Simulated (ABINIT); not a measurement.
# Quasiparticle gap of CsSnBr3 (Pm-3m) in ABINIT, part 2 of 3

How does a plane-wave GW calculation on CsSnBr3 (Pm-3m) run from the first input to the gap?

ABINIT 10.8.3; PBE and many-body steps on it, plane waves. Known limits of the many-body steps: not at the basis limit; exchange with frozen shells missing; screening runs away on this mesh; no spin-orbit coupling; coarse k mesh.

So far. Step 2 (Ground state): The gap is direct, at (0.500, 0.500, 0.500).

## Step 3: Bands along the symmetry lines

Level of this step: DFT, PBE, plane waves, norm-conserving pseudopotentials (ABINIT).

Levels along a band path, at the cheap level, show where the edges lie and whether the meshes to come will hold them.

The input, run.abi:

```
acell 3*1.0 Angstrom
rprim 
  5.784800000000 0.000000000000 0.000000000000
  0.000000000000 5.784800000000 0.000000000000
  0.000000000000 0.000000000000 5.784800000000
ntypat 3
znucl 55 50 35
natom 5
typat 1 2 3 3 3
xred 
  0.000000000000 0.000000000000 0.000000000000
  0.500000000000 0.500000000000 0.500000000000
  0.500000000000 0.000000000000 0.500000000000
  0.500000000000 0.500000000000 0.000000000000
  0.000000000000 0.500000000000 0.500000000000
pp_dirpath "pseudos"
pseudos "Cs.upf, Sn.upf, Br.upf"
ecut 32
iscf -2
irdden 1
kptopt 0
nkpt 50
kpt 
  0.00000000 0.00000000 0.00000000
  0.00000000 0.06250000 0.00000000
  0.00000000 0.12500000 0.00000000
  0.00000000 0.18750000 0.00000000
  0.00000000 0.25000000 0.00000000
  0.00000000 0.31250000 0.00000000
  0.00000000 0.37500000 0.00000000
  0.00000000 0.43750000 0.00000000
  0.00000000 0.50000000 0.00000000
  0.06250000 0.50000000 0.00000000
  0.12500000 0.50000000 0.00000000
  0.18750000 0.50000000 0.00000000
  0.25000000 0.50000000 0.00000000
  0.31250000 0.50000000 0.00000000
  0.37500000 0.50000000 0.00000000
  0.43750000 0.50000000 0.00000000
  0.50000000 0.50000000 0.00000000
  0.43750000 0.43750000 0.00000000
  0.37500000 0.37500000 0.00000000
  0.31250000 0.31250000 0.00000000
  0.25000000 0.25000000 0.00000000
  0.18750000 0.18750000 0.00000000
  0.12500000 0.12500000 0.00000000
  0.06250000 0.06250000 0.00000000
  0.00000000 0.00000000 0.00000000
  0.06250000 0.06250000 0.06250000
  0.12500000 0.12500000 0.12500000
  0.18750000 0.18750000 0.18750000
  0.25000000 0.25000000 0.25000000
  0.31250000 0.31250000 0.31250000
  0.37500000 0.37500000 0.37500000
  0.43750000 0.43750000 0.43750000
  0.50000000 0.50000000 0.50000000
  0.43750000 0.50000000 0.43750000
  0.37500000 0.50000000 0.37500000
  0.31250000 0.50000000 0.31250000
  0.25000000 0.50000000 0.25000000
  0.18750000 0.50000000 0.18750000
  0.12500000 0.50000000 0.12500000
  0.06250000 0.50000000 0.06250000
  0.00000000 0.50000000 0.00000000
  0.50000000 0.50000000 0.50000000
  0.50000000 0.50000000 0.43750000
  0.50000000 0.50000000 0.37500000
  0.50000000 0.50000000 0.31250000
  0.50000000 0.50000000 0.25000000
  0.50000000 0.50000000 0.18750000
  0.50000000 0.50000000 0.12500000
  0.50000000 0.50000000 0.06250000
  0.50000000 0.50000000 0.00000000
istwfk *1
nband 29
nbdbuf 2
tolwfr 1e-08
nstep 40
prtwf 0
prtvol 0
indata_prefix "in"
outdata_prefix "out"
tmpdata_prefix "tmp"
```

Command:

```
$ OMP_NUM_THREADS=1 mpirun -n 8 abinit run.abi > log
```

Numbers of over 12 decimals in the logs are rounded to 6 here.

The program printed:

```text
.Version 10.8.3 of ABINIT. v10.8.2 released Aug 2026.

 Symmetries : space group Pm -3 m (#221); Bravais cP (primitive cubic)
[... echo of the input left out ...]
== DATASET  1 ==================================================================
-   mpi_nproc: 8, omp_nthreads: 1 (-1 if OMP is not activated)

--- !DatasetInfo
iteration_state: {dtset: 1, }
dimensions: {natom: 5, nkpt: 50, mband: 29, nsppol: 1, nspinor: 1, nspden: 1, mpw: 11360, }
cutoff_energies: {ecut:  32.0, pawecutdg:  -1.0, }
electrons: {nelect:   4.40000000E+01, charge:   0.00000000E+00, occopt:   1.00000000E+00, tsmear:   1.00000000E-02, }

 Real(R)+Recip(G) space primitive vectors, cartesian coordinates (Bohr,Bohr^-1):
 R(1)= 10.9316877  0.0000000  0.0000000  G(1)=  0.0914772  0.0000000  0.0000000
 R(2)=  0.0000000 10.9316877  0.0000000  G(2)=  0.0000000  0.0914772  0.0000000
 R(3)=  0.0000000  0.0000000 10.9316877  G(3)=  0.0000000  0.0000000  0.0914772
 Unit cell volume ucvol=  1.3063563E+03 bohr^3
 Angles (23,13,12)=  9.00000000E+01  9.00000000E+01  9.00000000E+01 degrees

 getcut: wavevector=  0.0000  0.0000  0.0000  ngfft=  60  60  60
         ecut(hartree)=     32.000   => boxcut(ratio)=   2.15538

--- Pseudopotential description ------------------------------------------------
- Cs Generated using ONCVPSP code by D. R. Hamann
- 55.00000   9.00000  171031                  znucl, zion, pspdat
12 -101130 3 -1 2414                          pspcod,pspxc,lmax,lloc,mmax
     nproj     2     2     2     2
  pspatm : epsatm=   22.81663564
         --- l  ekb(1:nproj) -->
             0    6.176104    0.756334
             1    6.263084    0.786397
             2    3.737592    0.906929
[...]
pspatm: atomic psp has been read  and splines computed

- Sn Generated using ONCVPSP code by D. R. Hamann
- 50.00000  14.00000  171031                  znucl, zion, pspdat
12 -101130 2 -1 1628                          pspcod,pspxc,lmax,lloc,mmax
     nproj     2     2     2     0
  pspatm : epsatm=   32.65096381
         --- l  ekb(1:nproj) -->
[...]
pspatm: atomic psp has been read  and splines computed

- Br Generated using ONCVPSP code by D. R. Hamann
- 35.00000   7.00000  171031                  znucl, zion, pspdat
12 -101130 2 -1 1098                          pspcod,pspxc,lmax,lloc,mmax
     nproj     2     2     2     0
  pspatm : epsatm=   11.64859065
         --- l  ekb(1:nproj) -->
[...]
pspatm: atomic psp has been read  and splines computed

--------------------------------------------------------------------------------

================================================================================
 prteigrs : about to open file out_EIG
 Non-SCF case, kpt    1 (  0.00000  0.00000  0.00000), residuals and eigenvalues=
  3.53E-09  5.87E-09  8.62E-09  4.88E-09  5.96E-09  7.45E-09  5.98E-09  5.45E-09
[...]
Non-SCF case, kpt   50 (  0.50000  0.50000  0.00000), residuals and eigenvalues=
[...]
-1.9276E-01 -7.8057E-02 -4.0106E-02 -1.4310E-02 -1.4310E-02 -1.3695E-02
 -1.2872E-02 -1.2872E-02  1.5854E-02  7.7633E-02  1.4886E-01  1.4886E-01
[...]
--- !ResultsGS
iteration_state: {dtset: 1, }
comment   : Summary of ground state results
lattice_vectors:
- [ 10.9316877,   0.0000000,   0.0000000, ]
- [  0.0000000,  10.9316877,   0.0000000, ]
- [  0.0000000,   0.0000000,  10.9316877, ]
lattice_lengths: [  10.93169,   10.93169,   10.93169, ]
lattice_angles: [ 90.000,  90.000,  90.000, ] # degrees, (23, 13, 12)
lattice_volume:   1.3063563E+03
convergence: {deltae:  0.000E+00, res2:  0.000E+00, residm:  9.996E-09, diffor:  0.000E+00, }
etotal    :  -1.49608232E+02
entropy   :   0.00000000E+00
fermie    :   1.15479410E-01
cartesian_stress_tensor: null
pressure_GPa: null
xred      :
- [  0.0000E+00,   0.0000E+00,   0.0000E+00, Cs]
- [  5.0000E-01,   5.0000E-01,   5.0000E-01, Sn]
- [  5.0000E-01,   0.0000E+00,   5.0000E-01, Br]
- [  5.0000E-01,   5.0000E-01,   0.0000E+00, Br]
- [  0.0000E+00,   5.0000E-01,   5.0000E-01, Br]
cartesian_forces: null
force_length_stats: {min: null, max: null, mean: null, }

 Integrated electronic density in atomic spheres:
 ------------------------------------------------
 Atom  Sphere_radius  Integrated_density
[...]
================================================================================

 ----iterations are completed or convergence reached----

 Mean square residual over all n,k,spin=   71.589E-10; max=  99.964E-10
 reduced coordinates (array xred) for    5 atoms
[...]
0.500000000000      0.500000000000      0.000000000000
       0.000000000000      0.500000000000      0.500000000000

 cartesian coordinates (angstrom) at end:
    1      0.000000     0.000000     0.000000
    2      2.892400     2.892400     2.892400
    3      2.892400     0.000000     2.892400
    4      2.892400     2.892400     0.000000
    5      0.000000     2.892400     2.892400
 length scales=  1.889726125908  1.889726125908  1.889726125908 bohr
              =  1.000000000000  1.000000000000  1.000000000000 angstroms
 prteigrs : about to open file out_EIG
 Eigenvalues (hartree) for nkpt=  50  k points:
 kpt#   1, nband= 29, wtk=  1.00000, kpt=  0.0000  0.0000  0.0000 (reduced coord)
[...]
kpt#   2, nband= 29, wtk=  1.00000, kpt=  0.0000  0.0625  0.0000 (reduced coord)
[...]
kpt#   3, nband= 29, wtk=  1.00000, kpt=  0.0000  0.1250  0.0000 (reduced coord)
[...]
kpt#  49, nband= 29, wtk=  1.00000, kpt=  0.5000  0.5000  0.0625 (reduced coord)
[...]
0.25107    0.27503    0.28646    0.29224    0.30066
 kpt#  50, nband= 29, wtk=  1.00000, kpt=  0.5000  0.5000  0.0000 (reduced coord)
[...]
-0.45514   -0.22383   -0.22383   -0.22241   -0.19276   -0.07806   -0.04011   -0.01431
  -0.01431   -0.01370   -0.01287   -0.01287    0.01585    0.07763    0.14886    0.14886
   0.25818    0.27140    0.28744    0.29373    0.30597

== END DATASET(S) ==============================================================
================================================================================

 -outvars: echo values of variables after computation  --------
            nband          29
             nkpt          50
          spgroup         221
 [... the other variables as echoed above ...]

 Calculation completed.
```

Run time: 60 s. Hardware: 8 MPI ranks of Arm Neoverse V2, shared host; peak memory 0.9 GiB; 8 min of CPU time.

Numbers from this step:

| Item | Value |
| --- | --- |
| gap | 0.3543 eV |
| k of the valence top | 0.5, 0.5, 0.5 |
| k of the conduction bottom | 0.5, 0.5, 0.5 |
| least direct gap | 0.3543 eV |

The gap is 0.354 eV, as in the run before at this level.

Electronic bands along the path, in eV, zero at the top of the highest filled band:

```
    point  band 19  band 20  band 21  band 22  band 23  band 24  band 25  band 26
        Γ    -3.22    -3.07    -3.07    -3.07     2.09     3.08     3.08     3.73
  halfway    -3.29    -3.15    -3.15    -2.95     2.69     3.17     3.48     3.55
        X    -3.37    -3.20    -3.20    -2.11     1.39     3.55     4.17     4.18
  halfway    -3.34    -3.26    -2.94    -1.82     1.15     2.75     4.02     4.03
        M    -3.49    -3.49    -2.71    -1.03     0.91     0.91     3.88     4.24
  halfway    -3.26    -3.21    -2.97    -2.73     2.80     2.90     3.30     3.83
        Γ    -3.22    -3.07    -3.07    -3.07     2.09     3.08     3.08     3.73
  halfway    -2.99    -2.99    -2.97    -2.58     2.53     2.53     2.81     3.59
        R    -2.70    -2.70    -2.70     0.00     0.35     0.35     0.35     3.57
  halfway    -3.07    -3.00    -2.89    -1.63     0.90     2.34     2.63     3.90
        X    -3.37    -3.20    -3.20    -2.11     1.39     3.55     4.17     4.18
jump to R    -2.70    -2.70    -2.70     0.00     0.35     0.35     0.35     3.57
  halfway    -2.99    -2.99    -2.70    -0.85     0.64     0.64     2.32     4.04
        M    -3.49    -3.49    -2.71    -1.03     0.91     0.91     3.88     4.24
```

## Step 4: Empty states on the mesh, 2×2×2 mesh, 422 bands

The sums over transitions need many empty states on a uniform mesh; this step solves for them.

The input, run.abi:

```
acell 3*1.0 Angstrom
rprim 
  5.784800000000 0.000000000000 0.000000000000
  0.000000000000 5.784800000000 0.000000000000
  0.000000000000 0.000000000000 5.784800000000
ntypat 3
znucl 55 50 35
natom 5
typat 1 2 3 3 3
xred 
  0.000000000000 0.000000000000 0.000000000000
  0.500000000000 0.500000000000 0.500000000000
  0.500000000000 0.000000000000 0.500000000000
  0.500000000000 0.500000000000 0.000000000000
  0.000000000000 0.500000000000 0.500000000000
pp_dirpath "pseudos"
pseudos "Cs.upf, Sn.upf, Br.upf"
ecut 32
ngkpt 2 2 2
nshiftk 1
shiftk 0 0 0
kptopt 1
chksymbreak 0
iscf -2
irdden 1
istwfk *1
nband 422
nbdbuf 38
tolwfr 1e-09
nstep 60
prtvol 0
indata_prefix "in"
outdata_prefix "out"
tmpdata_prefix "tmp"
```

The program printed:

```text
.Version 10.8.3 of ABINIT. v10.8.2 released Aug 2026.

 Symmetries : space group Pm -3 m (#221); Bravais cP (primitive cubic)
[... echo of the input left out ...]
== DATASET  1 ==================================================================
-   mpi_nproc: 8, omp_nthreads: 1 (-1 if OMP is not activated)
-    --> not optimal distribution: autoparal keyword recommended in input file <--

--- !DatasetInfo
iteration_state: {dtset: 1, }
dimensions: {natom: 5, nkpt: 4, mband: 422, nsppol: 1, nspinor: 1, nspden: 1, mpw: 11360, }
cutoff_energies: {ecut:  32.0, pawecutdg:  -1.0, }
electrons: {nelect:   4.40000000E+01, charge:   0.00000000E+00, occopt:   1.00000000E+00, tsmear:   1.00000000E-02, }

 Real(R)+Recip(G) space primitive vectors, cartesian coordinates (Bohr,Bohr^-1):
 R(1)= 10.9316877  0.0000000  0.0000000  G(1)=  0.0914772  0.0000000  0.0000000
 R(2)=  0.0000000 10.9316877  0.0000000  G(2)=  0.0000000  0.0914772  0.0000000
 R(3)=  0.0000000  0.0000000 10.9316877  G(3)=  0.0000000  0.0000000  0.0914772
 Unit cell volume ucvol=  1.3063563E+03 bohr^3
 Angles (23,13,12)=  9.00000000E+01  9.00000000E+01  9.00000000E+01 degrees

 getcut: wavevector=  0.0000  0.0000  0.0000  ngfft=  60  60  60
         ecut(hartree)=     32.000   => boxcut(ratio)=   2.15538

--- Pseudopotential description ------------------------------------------------
- Cs Generated using ONCVPSP code by D. R. Hamann
- 55.00000   9.00000  171031                  znucl, zion, pspdat
12 -101130 3 -1 2414                          pspcod,pspxc,lmax,lloc,mmax
     nproj     2     2     2     2
  pspatm : epsatm=   22.81663564
         --- l  ekb(1:nproj) -->
             0    6.176104    0.756334
             1    6.263084    0.786397
             2    3.737592    0.906929
[...]
pspatm: atomic psp has been read  and splines computed

- Sn Generated using ONCVPSP code by D. R. Hamann
- 50.00000  14.00000  171031                  znucl, zion, pspdat
12 -101130 2 -1 1628                          pspcod,pspxc,lmax,lloc,mmax
     nproj     2     2     2     0
  pspatm : epsatm=   32.65096381
         --- l  ekb(1:nproj) -->
[...]
pspatm: atomic psp has been read  and splines computed

- Br Generated using ONCVPSP code by D. R. Hamann
- 35.00000   7.00000  171031                  znucl, zion, pspdat
12 -101130 2 -1 1098                          pspcod,pspxc,lmax,lloc,mmax
     nproj     2     2     2     0
  pspatm : epsatm=   11.64859065
         --- l  ekb(1:nproj) -->
[...]
pspatm: atomic psp has been read  and splines computed

--------------------------------------------------------------------------------

================================================================================
 prteigrs : about to open file out_EIG
 Non-SCF case, kpt    1 (  0.00000  0.00000  0.00000), residuals and eigenvalues=
  3.49E-10  2.92E-10  2.05E-10  2.02E-10  2.36E-10  2.46E-10  7.52E-10  4.49E-10
  7.21E-10  1.22E-10  2.13E-10  2.83E-10  6.78E-10  1.15E-10  3.91E-10  8.88E-10
  1.16E-10  5.07E-10  6.77E-10  1.38E-10  1.55E-10  5.89E-10  9.32E-10  4.30E-10
[...]
1.72E-04  1.28E-04  1.05E-03  3.60E-04  7.36E-04  2.55E-04
 -7.0848E-01 -7.0550E-01 -7.0550E-01 -7.0441E-01 -7.0441E-01 -7.0441E-01
 -4.6856E-01 -4.4757E-01 -4.4757E-01 -2.2345E-01 -2.2345E-01 -2.2345E-01
[...]
3.2230E+00  3.2293E+00  3.2297E+00  3.2314E+00  3.2317E+00  3.2504E+00
  3.2526E+00  3.2643E+00
 prteigrs : prtvol=0 or 1, do not print more k-points.

--- !ResultsGS
iteration_state: {dtset: 1, }
comment   : Summary of ground state results
lattice_vectors:
- [ 10.9316877,   0.0000000,   0.0000000, ]
- [  0.0000000,  10.9316877,   0.0000000, ]
- [  0.0000000,   0.0000000,  10.9316877, ]
lattice_lengths: [  10.93169,   10.93169,   10.93169, ]
lattice_angles: [ 90.000,  90.000,  90.000, ] # degrees, (23, 13, 12)
lattice_volume:   1.3063563E+03
convergence: {deltae:  0.000E+00, res2:  0.000E+00, residm:  9.971E-10, diffor:  0.000E+00, }
etotal    :  -1.49608232E+02
entropy   :   0.00000000E+00
fermie    :   1.15479410E-01
cartesian_stress_tensor: null
pressure_GPa: null
xred      :
- [  0.0000E+00,   0.0000E+00,   0.0000E+00, Cs]
- [  5.0000E-01,   5.0000E-01,   5.0000E-01, Sn]
- [  5.0000E-01,   0.0000E+00,   5.0000E-01, Br]
- [  5.0000E-01,   5.0000E-01,   0.0000E+00, Br]
- [  0.0000E+00,   5.0000E-01,   5.0000E-01, Br]
cartesian_forces: null
force_length_stats: {min: null, max: null, mean: null, }

 Integrated electronic density in atomic spheres:
 ------------------------------------------------
 Atom  Sphere_radius  Integrated_density
[...]
================================================================================

 ----iterations are completed or convergence reached----

 Mean square residual over all n,k,spin=   48.945E-11; max=  99.711E-11
 reduced coordinates (array xred) for    5 atoms
[...]
0.500000000000      0.500000000000      0.000000000000
       0.000000000000      0.500000000000      0.500000000000

 cartesian coordinates (angstrom) at end:
    1      0.000000     0.000000     0.000000
    2      2.892400     2.892400     2.892400
    3      2.892400     0.000000     2.892400
    4      2.892400     2.892400     0.000000
    5      0.000000     2.892400     2.892400
 length scales=  1.889726125908  1.889726125908  1.889726125908 bohr
              =  1.000000000000  1.000000000000  1.000000000000 angstroms
 prteigrs : about to open file out_EIG
 Eigenvalues (hartree) for nkpt=   4  k points:
 kpt#   1, nband=422, wtk=  0.12500, kpt=  0.0000  0.0000  0.0000 (reduced coord)
[...]
3.18015    3.18016    3.18018    3.19200    3.19687    3.19688    3.19694    3.19740
   3.19742    3.21543    3.21554    3.21606    3.22098    3.22165    3.22302    3.22932
   3.22969    3.23137    3.23172    3.25037    3.25256    3.26430
 prteigrs : prtvol=0 or 1, do not print more k-points.

== END DATASET(S) ==============================================================
================================================================================

 -outvars: echo values of variables after computation  --------
            nband         422
             nkpt           4
          spgroup         221
 [... the other variables as echoed above ...]

 Calculation completed.
```

Elapsed: 5.6 min, on 8 MPI ranks; peak memory 0.99 GiB.

This step gave:

```yaml
gap: 0.3543 eV
k_of_the_valence_top: 0.5, 0.5, 0.5
k_of_the_conduction_bottom: 0.5, 0.5, 0.5
least_direct_gap: 0.3543 eV
k_points_computed: 4
lowest_point_of_the_top_converged_band_above_the_valence_top: 80.8529 eV
```

On this mesh the gap is 0.354 eV.

## Step 5: Screening, 2×2×2 mesh, 384 bands, screening to 130.6 eV

The RPA dielectric matrix is built and inverted for each q.

This step: RPA screening on PBE, plane waves, norm-conserving pseudopotentials.

run.abi: that of step 4 with these lines changed.

```diff
@@ -23,10 +23,11 @@
 chksymbreak 0
-iscf -2
-irdden 1
 istwfk *1
-nband 422
-nbdbuf 38
-tolwfr 1e-09
-nstep 60
-prtvol 0
+occopt 1
+irdwfk 1
+optdriver 3
+nband 384
+ecuteps 4.8
+inclvkb 2
+awtr 1
+symchi 1
 indata_prefix "in"
```

The program printed:

```text
.Version 10.8.3 of ABINIT. v10.8.2 released Aug 2026.

 Symmetries : space group Pm -3 m (#221); Bravais cP (primitive cubic)
[... echo of the input left out ...]
== DATASET  1 ==================================================================
-   mpi_nproc: 8, omp_nthreads: 1 (-1 if OMP is not activated)

--- !DatasetInfo
iteration_state: {dtset: 1, }
dimensions: {natom: 5, nkpt: 4, mband: 384, nsppol: 1, nspinor: 1, nspden: 1, mpw: 11360, }
cutoff_energies: {ecut:  32.0, pawecutdg:  -1.0, }
electrons: {nelect:   4.40000000E+01, charge:   0.00000000E+00, occopt:   1.00000000E+00, tsmear:   1.00000000E-02, }

 SCREENING: Calculation of the susceptibility and dielectric matrices

 Based on a program developped by R.W. Godby, V. Olevano, G. Onida, and L. Reining.
 Incorporated in ABINIT by V. Olevano, G.-M. Rignanese, and M. Torrent.
.Using double precision arithmetic ; gwpc =  8

[... cell and pseudopotentials left out ...]
--------------------------------------------------------------------------------

 ==== K-mesh for the wavefunctions ====
 Number of points in the irreducible wedge :     4
[... list of points left out ...]
 Together with 48 symmetry operations and time-reversal symmetry
 yields     8 points in the full Brillouin Zone.

 ==== Q-mesh for the screening function ====
 Number of points in the irreducible wedge :     4
[... list of points left out ...]
 Together with 48 symmetry operations and time-reversal symmetry
 yields     8 points in the full Brillouin Zone.

 setmesh: FFT mesh size selected  =    40x   40x   40
          total number of points  =        64000

 vcoul_init : cutoff-mode = AUXILIARY_FUNCTION
 q-points for optical limit:   1
     1)      0.000010    0.000020    0.000030

- screening: taking advantage of time-reversal symmetry
- Maximum band index for partially occupied states nbvw = 22
- Remaining bands to be divided among processors   nbcw = 362
- Number of bands treated by each node ~45

 Number of electrons calculated from density =   44.0000; Expected =   44.0000
 average of density, n =  0.033681
 r_s =    1.9209
 omega_plasma =   17.7032 [eV]

 calculating chi0 at frequencies [eV] :
  1    0.000000E+00    0.000000E+00
  2    0.000000E+00    1.770317E+01

--------------------------------------------------------------------------------
  q-point number  1        q = ( 0.000000, 0.000000, 0.000000) [r.l.u.]
--------------------------------------------------------------------------------
[... chi0 elements left out ...]
 For q-point:  0.000010 0.000020 0.000030
  dielectric constant = 295.1723
  dielectric constant without local fields = 391.3911

  Average fulfillment of the sum rule on Im[epsilon] for q-point    1 :     95.06  [%]
[... wings left out ...]
  q-point number  2        q = ( 0.500000, 0.000000, 0.000000) [r.l.u.]
--------------------------------------------------------------------------------
[... chi0 elements left out ...]
  Average fulfillment of the sum rule on Im[epsilon] for q-point    2 :    100.46  [%]

 [... 2 further q-points ...]
```

It took 67 s on 8 MPI ranks; peak memory 4.2 GiB; 8.9 min of CPU time.

This step gave:

```yaml
eps_infinity_with_local_fields_on_this_mesh_along_the_program_s_q_direction: 295.2
the_same_without_local_fields: 391.4
plasma_frequency: 17.70 eV
plane_waves_in_the_screening_matrix: 691
```

Local fields lower ε∞ by 25 %. The value itself is an artefact of the mesh, where one narrow direct gap carries too much weight.

(Part 2 of 3 ends here.)

[Paths, hosts, dates, memory and timing lines, banners, echoed tables and standing remarks are left out of the program output.]

[Logs are printed without paths, hosts, clocks, repeated set-up lines and the standing remarks that a program may print on its own settings, such as how far it seeks lower states.]

[Runs of the session that timed out or met a known fault of the program may be left out.]

[Hosts, paths, dates, database ids (printed as entryN), source tags and the programs' standing remarks are cut or masked in the printed files.]

[G0W0 gaps are taken among the corrected bands and points alone; a level outside them can change the order at an edge.]

[Where the unnamed code stands beside ABINIT at settings called matched, ABINIT's density can come from a denser mesh and the files from another edition; pairs whose starting gaps differed by over 0.03 eV were left out, so agreement reads better than it is.]
